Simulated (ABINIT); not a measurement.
# Pt (Fm-3m): electron-phonon coupling, part 4 of 5

Wanted: the coupling constant λ of Pt (Fm-3m) at ambient pressure.

ABINIT 10.8.3; DFT PBEsol, scalar-relativistic, plane waves, PseudoDojo norm-conserving pseudopotentials.

So far. Step 7 (Interpolated phonon bands): All branches are real along the path. Step 8 (Density of states): At 300 K the heat capacity has reached 97 % of the Dulong-Petit value. The relaxed cell has a = 3.918 Å (conventional setting).

## (10) Electron-phonon sums

The double-delta sum over the Fermi surface is done by tetrahedra, which need no width.

Contents of eph.abi:

```
# electron-phonon driver
optdriver 7
eph_task 1
getwfk_filepath "nscfo_WFK"
getddb_filepath "all_DDB"
getdvdb_filepath "all_DVDB"
ddb_ngqpt 4 4 4
eph_intmeth 2
eph_fsewin 0.15
symdynmat 0
dipdip 0
dipquad 0
quadquad 0
ph_ngqpt 12 12 12
ph_nqshift 1
ph_qshift 0.0 0.0 0.0
ph_intmeth 1
ph_smear 3.0 meV
ph_ndivsm 8
ph_nqpath 3
ph_qpath 
    0.0 0.0 0.0
    0.5 0.0 0.5
    0.625 0.25 0.625
prtphdos 0

# basis, mesh and filling
ecut 38.0
ngkpt 24 24 24
nshiftk 1
shiftk 0.0 0.0 0.0
istwfk *1
occopt 7
tsmear 0.01
nband 15
nstep 100
diemac 1000000.0
prtebands 0
prtgsr 0

# cell and atoms
acell 5.235133448 5.235133448 5.235133448
rprim 
    0.0 0.7071067812 0.7071067812
    0.7071067812 0.0 0.7071067812
    0.7071067812 0.7071067812 0.0
ntypat 1
znucl 78
natom 1
typat 1
xred 
    0.0 0.0 0.0
pp_dirpath "./pseudo"
pseudos "Pt.upf"
```

Command:

```
> mrgdv merge all_DVDB dfpt_gammao_POT1 dfpt_qo_DS1_POT1 dfpt_qo_DS1_POT2 dfpt_qo_DS2_POT1 dfpt_qo_DS2_POT2 dfpt_qo_DS3_POT1 dfpt_qo_DS4_POT1 dfpt_qo_DS4_POT2 dfpt_qo_DS4_POT3 dfpt_qo_DS5_POT1 dfpt_qo_DS5_POT3 dfpt_qo_DS6_POT1 dfpt_qo_DS7_POT1 dfpt_qo_DS7_POT2
> OMP_NUM_THREADS=1 mpirun -n 8 abinit eph.abi > eph.log
```

eph.abo, the main output file:

```text
[banners, grids, parts of the stress and lines that vanish by symmetry left out]
- input  file    -> eph.abi
- output file    -> eph.abo
- root for input  files -> ephi
- root for output files -> epho

 Symmetries : space group Fm -3 m (#225); Bravais cF (face-center cubic)
================================================================================
 Values of the parameters that define the memory need of the present run
     intxc =       0    ionmov =       0      iscf =       7    lmnmax =       8
     lnmax =       8     mgfft =      30  mpssoang =       4    mqgrid =    3001
     natom =       1  nloc_mem =       1    nspden =       1   nspinor =       1
    nsppol =       1      nsym =      48    n1xccc =    2501    ntypat =       1
    occopt =       7   xclevel =       2
-    mband =          15        mffmem =           1         mkmem =          52
       mpw =        1158          nfft =       27000          nkpt =         413
================================================================================
================================================================================

--------------------------------------------------------------------------------
------------- Echo of variables that govern the present computation ------------
--------------------------------------------------------------------------------
-
- outvars: echo of selected default values
-   iomode0 =  0 , fftalg0 =312 , wfoptalg0 =  0
-
- outvars: echo of global parameters not present in the input file
-  max_nthreads =    1
-
 -outvars: echo values of preprocessed input variables --------
            acell      5.2351334480E+00  5.2351334480E+00  5.2351334480E+00 Bohr
              amu      1.95080000E+02
        ddb_ngqpt        4    4    4
           dipdip           0
          dipquad           0
             ecut      3.80000000E+01 Hartree
       eph_fsewin      1.50000000E-01 Hartree
-          fftalg         312
           istwfk        1    0    0    0    0    0    0    0    0    0
                         0    0    1    0    0    0    0    0    0    0
                         0    0    0    0    0    0    0    0    0    0
                         0    0    0    0    0    0    0    0    0    0
                         0    0    0    0    0    0    0    0    0    0
                       outvar_i_n : Printing only first  50 k-points.
              ixc     -116133
              kpt      0.00000000E+00  0.00000000E+00  0.00000000E+00
                       4.16666667E-02  0.00000000E+00  0.00000000E+00
                       8.33333333E-02  0.00000000E+00  0.00000000E+00
                       1.25000000E-01  0.00000000E+00  0.00000000E+00
                       [...]
                       outvar_i_n : Printing only first  50 k-points.
         kptrlatt       24    0    0      0   24    0      0    0   24
          kptrlen      1.25643203E+02
P           mkmem          52
            natom           1
            nband          15
            ngfft          30      30      30
             nkpt         413
            nstep         100
             nsym          48
           ntypat           1
              occ      2.000000  2.000000  2.000000  2.000000  2.000000  2.000000
                       2.000000  2.000000  2.000000  0.000000  0.000000  0.000000
                       0.000000  0.000000  0.000000
                       2.000000  2.000000  2.000000  2.000000  2.000000  2.000000
                       [...]
                       prtocc : prtvol=0, do not print more k-points.
           occopt           7
        optdriver           7
       ph_intmeth        1
        ph_ndivsm           8
         ph_ngqpt       12   12   12
        ph_nqpath           3
         ph_smear      1.10247967E-04 Hartree
        prtebands           0
           prtgsr           0
         prtphdos           0
         quadquad           0
            rprim      0.0000000000E+00  7.0710678120E-01  7.0710678120E-01
                       7.0710678120E-01  0.0000000000E+00  7.0710678120E-01
                       7.0710678120E-01  7.0710678120E-01  0.0000000000E+00
          spgroup         225
        symdynmat        0
           symrel      1  0  0   0  1  0   0  0  1      -1  0  0   0 -1  0   0  0 -1
                       0 -1  1   0 -1  0   1 -1  0       0  1 -1   0  1  0  -1  1  0
                      -1  0  0  -1  0  1  -1  1  0       1  0  0   1  0 -1   1 -1  0
                       0  1 -1   1  0 -1   0  0 -1       0 -1  1  -1  0  1   0  0  1
                       [...]
            typat      1
              wtk        0.00007    0.00058    0.00058    0.00058    0.00058    0.00058
                         0.00058    0.00058    0.00058    0.00058    0.00058    0.00058
                         0.00029    0.00043    0.00174    0.00174    0.00174    0.00174
                         0.00174    0.00174    0.00174    0.00174    0.00174    0.00174
                       [...]
                       outvars : Printing only first  50 k-points.
            znucl       78.00000

================================================================================

 chkinp: Checking input parameters for consistency.

================================================================================
== DATASET  1 ==================================================================
-   mpi_nproc: 8, omp_nthreads: 1 (-1 if OMP is not activated)

--- !DatasetInfo
iteration_state: {dtset: 1, }
dimensions: {natom: 1, nkpt: 413, mband: 15, nsppol: 1, nspinor: 1, nspden: 1, mpw: 1158, }
cutoff_energies: {ecut:  38.0, pawecutdg:  -1.0, }
electrons: {nelect:   1.80000000E+01, charge:   0.00000000E+00, occopt:   7.00000000E+00, tsmear:   1.00000000E-02, }
meta: {optdriver: 7, eph_task: 1, }
...

 mkfilename: getwfk from: nscfo_WFK

 mkfilename: getddb from: all_DDB

 mkfilename: getdvdb from: all_DVDB

- Reading GS states from WFK file: nscfo_WFK
- Reading DDB from file: all_DDB
- Reading DVDB from file: all_DVDB

  ==== Info on the Cryst% object ====
 Real(R)+Recip(G) space primitive vectors, cartesian coordinates (Bohr,Bohr^-1):
 R(1)=  0.0000000  3.7017984  3.7017984  G(1)= -0.1350695  0.1350695  0.1350695
 R(2)=  3.7017984  0.0000000  3.7017984  G(2)=  0.1350695 -0.1350695  0.1350695
 R(3)=  3.7017984  3.7017984  0.0000000  G(3)=  0.1350695  0.1350695 -0.1350695
 Unit cell volume ucvol=  1.0145379E+02 bohr^3
 Angles (23,13,12)=  6.00000000E+01  6.00000000E+01  6.00000000E+01 degrees
 Time-reversal symmetry is present
 Reduced atomic positions [iatom, xred, symbol]:
    1)    0.0000000  0.0000000  0.0000000  Pt

 DDB file with 8 blocks has been read.
- Cannot find dielectric tensor and Born effective charges in DDB file: all_DDB
 Values initialized with zeros.
- Cannot find quadrupole tensor in DDB file: all_DDB
 Values initialized with zeros.
       Homogeneous q point set in the B.Z.
 Grid q points  :       64
  1)   0.00000000E+00  0.00000000E+00  0.00000000E+00
  2)   2.50000000E-01  0.00000000E+00  0.00000000E+00
  3)   5.00000000E-01  0.00000000E+00  0.00000000E+00
  4)  -2.50000000E-01  0.00000000E+00  0.00000000E+00
  5)   0.00000000E+00  2.50000000E-01  0.00000000E+00
  6)   2.50000000E-01  2.50000000E-01  0.00000000E+00
  7)   5.00000000E-01  2.50000000E-01  0.00000000E+00
  8)  -2.50000000E-01  2.50000000E-01  0.00000000E+00
  9)   0.00000000E+00  5.00000000E-01  0.00000000E+00
 10)   2.50000000E-01  5.00000000E-01  0.00000000E+00
 11)   5.00000000E-01  5.00000000E-01  0.00000000E+00
 12)  -2.50000000E-01  5.00000000E-01  0.00000000E+00
 13)   0.00000000E+00 -2.50000000E-01  0.00000000E+00
 14)   2.50000000E-01 -2.50000000E-01  0.00000000E+00
[...]
58)   2.50000000E-01  5.00000000E-01 -2.50000000E-01
 59)   5.00000000E-01  5.00000000E-01 -2.50000000E-01
 60)  -2.50000000E-01  5.00000000E-01 -2.50000000E-01
 61)   0.00000000E+00 -2.50000000E-01 -2.50000000E-01
 62)   2.50000000E-01 -2.50000000E-01 -2.50000000E-01
 63)   5.00000000E-01 -2.50000000E-01 -2.50000000E-01
 64)  -2.50000000E-01 -2.50000000E-01 -2.50000000E-01

 The interatomic forces have been obtained

--- Pseudopotential description ------------------------------------------------
- pspini: atom type   1  psp file is ./pseudo/Pt.upf

   4.77716969E+02                                ecore*ucvol(ha*bohr**3)
--------------------------------------------------------------------------------

 Linear tetrahedron method.
 Mesh step:  10.0 (meV) with npts: 13961
 From emin: -90.5 to emax:  49.1 (eV)
 Number of k-points in the IBZ: 413
 Fermi level:   1.63699870E+01 (eV)
 Total electron DOS at Fermi level in states/eV:   2.15546124E+00
 Total number of electrons at eF:   18.0

- Writing electron DOS to file: epho_EDOS

 ==== Fermi surface info ====
 FS integration done with tetrahedron method
 Total number of k-points in the full mesh: 13824
 For spin: 1
    Number of BZ k-points close to the Fermi surface: 13824 [100.0 %]
    Maximum number of bands crossing the Fermi level: 5
    min band: 6
    Max band: 10

 q-point =    0.000000E+00    0.000000E+00    0.000000E+00
 Mode number    Frequency (Ha)  Linewidth (Ha)  Lambda(q,n)
    1        0.000000E+00    0.000000E+00    0.000000E+00
    2        0.000000E+00    0.000000E+00    0.000000E+00
    3        0.000000E+00    0.000000E+00    0.000000E+00

 q-point =    2.500000E-01    0.000000E+00    0.000000E+00
 Mode number    Frequency (Ha)  Linewidth (Ha)  Lambda(q,n)
    1        2.531439E-04    3.198801E-06    2.709016E-01
    2        2.531439E-04    3.180371E-06    2.693408E-01
    3        6.192027E-04    1.056446E-05    1.495343E-01

 q-point =    5.000000E-01    0.000000E+00    0.000000E+00
 Mode number    Frequency (Ha)  Linewidth (Ha)  Lambda(q,n)
    1        4.261074E-04    5.121827E-06    1.530897E-01
    2        4.261074E-04    5.082834E-06    1.519242E-01
    3        8.984375E-04    6.307775E-06    4.240916E-02

 q-point =    2.500000E-01    2.500000E-01    0.000000E+00
 Mode number    Frequency (Ha)  Linewidth (Ha)  Lambda(q,n)
    1        3.670841E-04    2.789322E-06    1.123380E-01
    2        3.670841E-04    2.791403E-06    1.124218E-01
    3        6.368040E-04    1.264157E-05    1.691798E-01

 q-point =    5.000000E-01    2.500000E-01    0.000000E+00
 Mode number    Frequency (Ha)  Linewidth (Ha)  Lambda(q,n)
    1        4.973993E-04    4.193713E-06    9.199147E-02
    2        5.345540E-04    9.636046E-06    1.830100E-01
[...]
q-point =   -2.500000E-01    2.500000E-01    0.000000E+00
 Mode number    Frequency (Ha)  Linewidth (Ha)  Lambda(q,n)
[...]
3        7.676633E-04    1.010840E-05    9.308934E-02

 q-point =    5.000000E-01    5.000000E-01    0.000000E+00
 Mode number    Frequency (Ha)  Linewidth (Ha)  Lambda(q,n)
    1        5.888807E-04    2.236232E-05    3.499625E-01
    2        5.888807E-04    2.243254E-05    3.510613E-01
    3        8.729506E-04    9.599929E-05    6.836722E-01

 q-point =   -2.500000E-01    5.000000E-01    2.500000E-01
 Mode number    Frequency (Ha)  Linewidth (Ha)  Lambda(q,n)
    1        5.119362E-04    1.565239E-05    3.241218E-01
    2        7.087188E-04    6.052905E-06    6.539961E-02
    3        7.087188E-04    6.054813E-06    6.542023E-02

 lambda=   0.4896

== END DATASET(S) ==============================================================
================================================================================

 -outvars: echo values of variables after computation
            acell      5.2351334480E+00  5.2351334480E+00  5.2351334480E+00 Bohr
           etotal      0.0000000000E+00
            fcart      0.0000000000E+00  0.0000000000E+00  0.0000000000E+00
           strten      0.0000000000E+00  0.0000000000E+00  0.0000000000E+00
================================================================================
```

Run time: 93 s. Hardware: 8 MPI ranks of Arm Neoverse V1, shared host; 12 min of CPU time.

This step gave:

| Item | Value |
| --- | --- |
| electron-phonon coupling constant | 0.4896 |
| density of states at the Fermi level | 2.155 states/eV/cell |
| logarithmic mean frequency weighted by the coupling | 151.9 K |

Couplings of single modes at the solved wavevectors; frequencies and widths converted from Hartree. Mode couplings:

```tsv
q (fractions)	mode	frequency (cm⁻¹)	lambda	linewidth (GHz)
0.25 0 0	1	55.6	0.2709	21.05
0.25 0 0	2	55.6	0.2693	20.93
0.25 0 0	3	135.9	0.1495	69.51
0.5 0 0	1	93.5	0.1531	33.7
0.5 0 0	2	93.5	0.1519	33.44
0.5 0 0	3	197.2	0.0424	41.5
0.25 0.25 0	1	80.6	0.1123	18.35
0.25 0.25 0	2	80.6	0.1124	18.37
0.25 0.25 0	3	139.8	0.1692	83.18
0.5 0.25 0	1	109.2	0.092	27.59
0.5 0.25 0	2	117.3	0.183	63.4
0.5 0.25 0	3	179.2	0.0417	33.74
-0.25 0.25 0	1	78.5	0.3612	55.98
-0.25 0.25 0	2	116.3	0.1774	60.37
-0.25 0.25 0	3	168.5	0.0931	66.51
0.5 0.5 0	1	129.2	0.35	147.1
0.5 0.5 0	2	129.2	0.3511	147.6
0.5 0.5 0	3	191.6	0.6837	631.6
-0.25 0.5 0.25	1	112.4	0.3241	103
-0.25 0.5 0.25	2	155.5	0.0654	39.83
-0.25 0.5 0.25	3	155.5	0.0654	39.84
```

ω_log is not in the output file: it is worked out here from the mode couplings with the weights of the stars. The run also writes an interpolated α²F; it is smeared by 3 meV, which distorts soft spectra, and is not used here.

λ sums to 0.49 on the q mesh, where the acoustic modes at Γ count as zero; the strongest single coupling, 0.68, is that of mode 3 at q = (0.5 0.5 0) (the Gaussian sums give totals of 0.35 and 0.27), a spike that the Gaussian sums don't show.

[end of part 4 of 5]

[Host names and launcher messages were left out of these logs when they were recorded.]

[Logs are printed without paths, hosts, clocks, repeated set-up lines and the standing remarks that a program may print on its own settings, such as how far it seeks lower states.]

[Hosts, paths, dates, database ids (printed as entryN), source tags and the programs' standing remarks are cut or masked in the printed files.]
